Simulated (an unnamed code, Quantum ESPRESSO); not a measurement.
# KTaO3 (Pm-3m): third-order response

Wanted: vibrational spectra of KTaO3 (Pm-3m) from linear and non-linear response.

Calculated with Quantum ESPRESSO 8.0 development, patched; DFT LDA, scalar-relativistic, plane waves, PseudoDojo norm-conserving pseudopotentials.

## (1) Set-up

Symmetry: Pm-3m, No. 221, cubic system. Conventional cell: a = 3.988 Å, b = 3.988 Å, c = 3.988 Å, α = 90.00°, β = 90.00°, γ = 90.00°. K has 12 O at 2.82 Å nearest. Nearest to Ta lie 6 O at 1.99 Å. Nearest to O lie 2 Ta at 1.99 Å and 4 K at 2.82 Å. Farther neighbours and most contacts between anions are not listed.

As a file:

```
CELL_PARAMETERS angstrom
3.98830 0.00000 0.00000
0.00000 3.98830 0.00000
0.00000 0.00000 3.98830
ATOMIC_POSITIONS crystal
K 0.50000 0.50000 0.50000
Ta 0.00000 0.00000 0.00000
O 0.50000 0.00000 0.00000
O 0.00000 0.50000 0.00000
O 0.00000 0.00000 0.50000
```

## (2) A probe with smearing

A cheap run with smearing and empty bands tells whether the crystal has a gap, which decides between fixed occupations and smearing later on.

probe.in

```
&control
   calculation = 'scf'
   prefix = 'x'
   outdir = './tmp'
   pseudo_dir = './pseudo'
   tprnfor = .true.
   tstress = .true.
   verbosity = 'high'
/
&system
   ibrav = 1
   celldm(1) = 7.5367947
   nat = 5
   ntyp = 3
   ecutwfc = 84.0
   occupations = 'smearing'
   smearing = 'gaussian'
   degauss = 0.01
/
&electrons
   conv_thr = 1.0d-07
   mixing_beta = 0.7
   electron_maxstep = 100
/
ATOMIC_SPECIES
 K      39.0983  K.upf
 Ta    180.9479  Ta.upf
 O      15.9990  O.upf
ATOMIC_POSITIONS crystal
 K      0.500000000   0.500000000   0.500000000
 Ta     0.000000000   0.000000000   0.000000000
 O      0.500000000   0.000000000   0.000000000
 O      0.000000000   0.500000000   0.000000000
 O      0.000000000   0.000000000   0.500000000
K_POINTS automatic
 4 4 4 0 0 0
```

The run is started by

```
OMP_NUM_THREADS=1 mpirun -n 8 pw.x -nk 8 -in probe.in > probe.out
```

What it wrote:

```text
[banners, grids, parts of the stress and lines that vanish by symmetry left out]
Program PWSCF v.8.0dev
     bravais-lattice index     =            1
     lattice parameter (alat)  =       7.5368  a.u.
[...]
kinetic-energy cutoff     =      84.0000  Ry
     charge density cutoff     =     336.0000  Ry
     scf convergence threshold =      1.0E-07
[...]
Exchange-correlation= SLA-PW-NOGX-NOGC
                           (   1   4   0   0   0   0   0)
[...]
48 Sym. Ops., with inversion, found
[...]
(     0          1          0      )
                  (     0          0          1      )
[...]
(  0.0000000  1.0000000  0.0000000 )
                  (  0.0000000  0.0000000  1.0000000 )
[...]
(     0         -1          0      )
                  (     0          0          1      )
[...]
( -1.0000000  0.0000000  0.0000000 )
                  (  0.0000000  1.0000000  0.0000000 )
[...]
number of k points=    10  Gaussian smearing, width (Ry)=  0.0100
[...]
End of self-consistent calculation
[...]
the Fermi energy is     9.2965 ev
!    total energy              =    -289.77281909 Ry
[...]
convergence has been achieved in  10 iterations
[...]
atom    1 type  1   force =     0.00000000    0.00000000    0.00000000
     atom    2 type  2   force =     0.00000000    0.00000000    0.00000000
     atom    3 type  3   force =     0.00000000    0.00000000    0.00000000
     atom    4 type  3   force =     0.00000000    0.00000000    0.00000000
     atom    5 type  3   force =     0.00000000    0.00000000    0.00000000
[...]
Total force =     0.000000     Total SCF correction =     0.000000
[...]
total   stress  (Ry/bohr**3)                   (kbar)     P=      -76.28
[...]
XML data file, charge density, pseudopotentials, collected wavefunctions

   JOB DONE.
```

Wall time 6.6 s (8 MPI ranks of Intel Xeon at 2.70GHz, shared host).

This step gave:

```yaml
volume_per_atom: 12.69 Å³
pressure: -7.628 GPa
gap_on_the_k_mesh: 2.070 eV
```

A gap of 2.1 eV opens on this mesh, so the crystal is taken as an insulator; the start stands at -7.6 GPa.

## (3) Relaxing the cell and atoms

Frequencies change by per cents with a per cent of volume, so the structure is first brought to rest at this level of theory.

relax.in

```
&control
   calculation = 'vc-relax'
   prefix = 'x'
   outdir = './tmp'
   pseudo_dir = './pseudo'
   tprnfor = .true.
   tstress = .true.
   forc_conv_thr = 2.0d-05
   etot_conv_thr = 1.0d-07
   nstep = 40
/
&system
   ibrav = 1
   celldm(1) = 7.5367947
   nat = 5
   ntyp = 3
   ecutwfc = 84.0
   occupations = 'fixed'
   nbnd = 22
/
&electrons
   conv_thr = 1.0d-11
   mixing_beta = 0.7
   electron_maxstep = 100
/
&ions
/
&cell
   press_conv_thr = 0.2
/
ATOMIC_SPECIES
 K      39.0983  K.upf
 Ta    180.9479  Ta.upf
 O      15.9990  O.upf
ATOMIC_POSITIONS crystal
 K      0.500000000   0.500000000   0.500000000
 Ta     0.000000000   0.000000000   0.000000000
 O      0.500000000   0.000000000   0.000000000
 O      0.000000000   0.500000000   0.000000000
 O      0.000000000   0.000000000   0.500000000
K_POINTS automatic
 8 8 8 0 0 0
```

The run is started by

```
OMP_NUM_THREADS=1 mpirun -n 8 pw.x -nk 8 -in relax.in > relax.out
```

What it wrote:

```text
[banners, grids, parts of the stress and lines that vanish by symmetry left out]
[banner, memory and clock lines left out]
Program PWSCF v.8.0dev

[...]
kinetic-energy cutoff     =      84.0000  Ry
     charge density cutoff     =     336.0000  Ry
     scf convergence threshold =      1.0E-11
[...]
energy convergence thresh.=      1.0E-07
     force convergence thresh. =      2.0E-05
     press convergence thresh. =      2.0E-01
     Exchange-correlation= SLA-PW-NOGX-NOGC
                           (   1   4   0   0   0   0   0)
[...]
48 Sym. Ops., with inversion, found
[...]
number of k points=    35
[...]
End of self-consistent calculation
[...]
highest occupied, lowest unoccupied level (ev):     8.3720   10.4603
!    total energy              =    -289.77466231 Ry
[...]
convergence has been achieved in  16 iterations
[...]
atom    1 type  1   force =     0.00000000    0.00000000    0.00000000
     atom    2 type  2   force =     0.00000000    0.00000000    0.00000000
     atom    3 type  3   force =     0.00000000    0.00000000    0.00000000
     atom    4 type  3   force =     0.00000000    0.00000000    0.00000000
     atom    5 type  3   force =     0.00000000    0.00000000    0.00000000
     Total force =     0.000000     Total SCF correction =     0.000000
[...]
total   stress  (Ry/bohr**3)                   (kbar)     P=      -76.62
[...]
number of bfgs steps    =   0
[...]
CELL_PARAMETERS (alat=  7.53679470)
[...]
ATOMIC_POSITIONS (crystal)
K                0.5000000000        0.5000000000        0.5000000000
Ta               0.0000000000        0.0000000000        0.0000000000
O                0.5000000000        0.0000000000        0.0000000000
O                0.0000000000        0.5000000000        0.0000000000
[...]
New effective cutoffs (rho, wfc):  344.60   86.22
[...]
End of self-consistent calculation
[...]
highest occupied, lowest unoccupied level (ev):     8.9212   11.0914
!    total energy              =    -289.77892083 Ry
[...]
convergence has been achieved in  11 iterations
[...]
atom    1 type  1   force =     0.00000000    0.00000000    0.00000000
     atom    2 type  2   force =     0.00000000    0.00000000    0.00000000
     atom    3 type  3   force =     0.00000000    0.00000000    0.00000000
     atom    4 type  3   force =     0.00000000    0.00000000    0.00000000
     atom    5 type  3   force =     0.00000000    0.00000000    0.00000000
     Total force =     0.000000     Total SCF correction =     0.000000
[...]
total   stress  (Ry/bohr**3)                   (kbar)     P=        3.61
[...]
number of bfgs steps    =   1
[...]
CELL_PARAMETERS (alat=  7.53679470)
[...]
ATOMIC_POSITIONS (crystal)
[...]
New effective cutoffs (rho, wfc):  344.20   86.12
[...]
End of self-consistent calculation
[...]
highest occupied, lowest unoccupied level (ev):     8.8965   11.0632
!    total energy              =    -289.77892900 Ry
[...]
convergence has been achieved in  10 iterations
[...]
atom    1 type  1   force =     0.00000000    0.00000000    0.00000000
     atom    2 type  2   force =     0.00000000    0.00000000    0.00000000
     atom    3 type  3   force =     0.00000000    0.00000000    0.00000000
     atom    4 type  3   force =     0.00000000    0.00000000    0.00000000
[...]
Total force =     0.000000     Total SCF correction =     0.000000
[...]
total   stress  (Ry/bohr**3)                   (kbar)     P=       -0.24
[...]
number of bfgs steps    =   2
[...]
CELL_PARAMETERS (alat=  7.53679470)
[...]
ATOMIC_POSITIONS (crystal)
[...]
New effective cutoffs (rho, wfc):  344.23   86.12
[...]
End of self-consistent calculation
[...]
highest occupied, lowest unoccupied level (ev):     8.8981   11.0649
!    total energy              =    -289.77892904 Ry
[...]
convergence has been achieved in   6 iterations
[...]
atom    3 type  3   force =     0.00000000    0.00000000    0.00000000
     atom    4 type  3   force =     0.00000000    0.00000000    0.00000000
     atom    5 type  3   force =     0.00000000    0.00000000    0.00000000
     Total force =     0.000000     Total SCF correction =     0.000000
[...]
total   stress  (Ry/bohr**3)                   (kbar)     P=       -0.00
[...]
bfgs converged in   4 scf cycles and   3 bfgs steps
[...]
End of BFGS Geometry Optimization
     Final enthalpy           =    -289.7789290404 Ry
     File ./tmp/x.bfgs deleted, as requested
[...]
CELL_PARAMETERS (alat=  7.53679470)
[...]
ATOMIC_POSITIONS (crystal)
[...]
O                0.0000000000        0.5000000000        0.0000000000
O                0.0000000000        0.0000000000        0.5000000000
[...]
Final scf calculation at the relaxed structure.
[...]
kinetic-energy cutoff     =      84.0000  Ry
     charge density cutoff     =     336.0000  Ry
     scf convergence threshold =      1.0E-13
[...]
press convergence thresh. =      2.0E-01
     Exchange-correlation= SLA-PW-NOGX-NOGC
                           (   1   4   0   0   0   0   0)
[...]
48 Sym. Ops., with inversion, found
[...]
number of k points=    35
[...]
End of self-consistent calculation
[...]
highest occupied, lowest unoccupied level (ev):     8.8981   11.0649
!    total energy              =    -289.77889902 Ry
[...]
convergence has been achieved in  19 iterations
[...]
atom    1 type  1   force =     0.00000000    0.00000000    0.00000000
     atom    2 type  2   force =     0.00000000    0.00000000    0.00000000
     atom    3 type  3   force =     0.00000000    0.00000000    0.00000000
     atom    4 type  3   force =     0.00000000    0.00000000    0.00000000
     atom    5 type  3   force =     0.00000000    0.00000000    0.00000000
     Total force =     0.000000     Total SCF correction =     0.000000
[...]
total   stress  (Ry/bohr**3)                   (kbar)     P=       -0.19
[...]
XML data file, charge density, pseudopotentials, collected wavefunctions
```

Wall time 84 s (8 MPI ranks); 11 min of CPU time.

Step by step:

```csv
step,energy less that of the first step (eV),largest force (eV/Å),pressure (GPa),volume (Å³)
1,0.0000,0.0000,-7.66,63.44
2,-0.0579,0.0000,0.36,60.99
3,-0.0581,0.0000,-0.02,61.10
4,-0.0581,0.0000,0.00,61.09
5,-0.0576,0.0000,-0.02,61.09
```

```csv
"conventional cell, symmetrised",before,after,change
a (Å),3.988,3.939,-1.2 %
b (Å),3.988,3.939,-1.2 %
c (Å),3.988,3.939,-1.2 %
volume (Å³/atom),12.69,12.22,-3.7 %
```

Final coordinates:

```
CELL_PARAMETERS angstrom
3.93850 0.00000 0.00000
0.00000 3.93850 0.00000
0.00000 0.00000 3.93850
ATOMIC_POSITIONS crystal
K 0.50000 0.50000 0.50000
Ta 0.00000 0.00000 0.00000
O 0.50000 0.00000 0.00000
O 0.00000 0.50000 0.00000
O 0.00000 0.00000 0.50000
```

The last row of the table of steps is pw.x's closing run on a basis chosen anew for the final cell, so its energy can jump.

Read from the output:

```
volume per atom   : 12.22 Å³
pressure          : -0.019 GPa
gap on the k-mesh : 2.167 eV
```

The volume changes by -3.7 % from the cell with which this run began.

## (4) Ground state

Perturbation theory inherits every error of the wavefunctions, so the threshold is set near the limit of the arithmetic. With a gap, occupations are fixed, which also allows the response to an electric field.

scf.in

```
&control
   calculation = 'scf'
   prefix = 'x'
   outdir = './tmp'
   pseudo_dir = './pseudo'
   tprnfor = .true.
   tstress = .true.
/
&system
   ibrav = 1
   celldm(1) = 7.4426922
   nat = 5
   ntyp = 3
   ecutwfc = 84.0
   occupations = 'fixed'
   nbnd = 22
/
&electrons
   conv_thr = 1.0d-12
   mixing_beta = 0.7
   electron_maxstep = 100
/
ATOMIC_SPECIES
 K      39.0983  K.upf
 Ta    180.9479  Ta.upf
 O      15.9990  O.upf
ATOMIC_POSITIONS crystal
 K      0.500000000   0.500000000   0.500000000
 Ta     0.000000000   0.000000000   0.000000000
 O      0.500000000   0.000000000   0.000000000
 O      0.000000000   0.500000000   0.000000000
 O      0.000000000   0.000000000   0.500000000
K_POINTS automatic
 8 8 8 0 0 0
```

The run is started by

```
OMP_NUM_THREADS=1 mpirun -n 8 pw.x -nk 8 -in scf.in > scf.out
```

What it wrote:

```text
[banners, grids, parts of the stress and lines that vanish by symmetry left out]
[banner, memory and clock lines left out]
Program PWSCF v.8.0dev

[...]
kinetic-energy cutoff     =      84.0000  Ry
     charge density cutoff     =     336.0000  Ry
     scf convergence threshold =      1.0E-12
[...]
Exchange-correlation= SLA-PW-NOGX-NOGC
                           (   1   4   0   0   0   0   0)
[...]
48 Sym. Ops., with inversion, found
[...]
number of k points=    35
[...]
End of self-consistent calculation
[...]
highest occupied, lowest unoccupied level (ev):     8.8981   11.0649
!    total energy              =    -289.77889902 Ry
[...]
convergence has been achieved in  18 iterations
[...]
atom    1 type  1   force =     0.00000000    0.00000000    0.00000000
     atom    2 type  2   force =     0.00000000    0.00000000    0.00000000
     atom    3 type  3   force =     0.00000000    0.00000000    0.00000000
     atom    4 type  3   force =     0.00000000    0.00000000    0.00000000
     atom    5 type  3   force =     0.00000000    0.00000000    0.00000000
     Total force =     0.000000     Total SCF correction =     0.000000
[...]
total   stress  (Ry/bohr**3)                   (kbar)     P=       -0.19
[...]
XML data file, charge density, pseudopotentials, collected wavefunctions
```

Run time: 29 s. Hardware: 8 MPI ranks; 3.9 min of CPU time.

The cell stands at -0.019 GPa, close enough for phonons.

[end of part 1 of 3]

[Host names and launcher messages were left out of these logs when they were recorded.]

[Logs are printed without paths, hosts, clocks, repeated set-up lines and the standing remarks that a program may print on its own settings, such as how far it seeks lower states.]

[Hosts, paths, dates, database ids (printed as entryN), source tags and the programs' standing remarks are cut or masked in the printed files.]
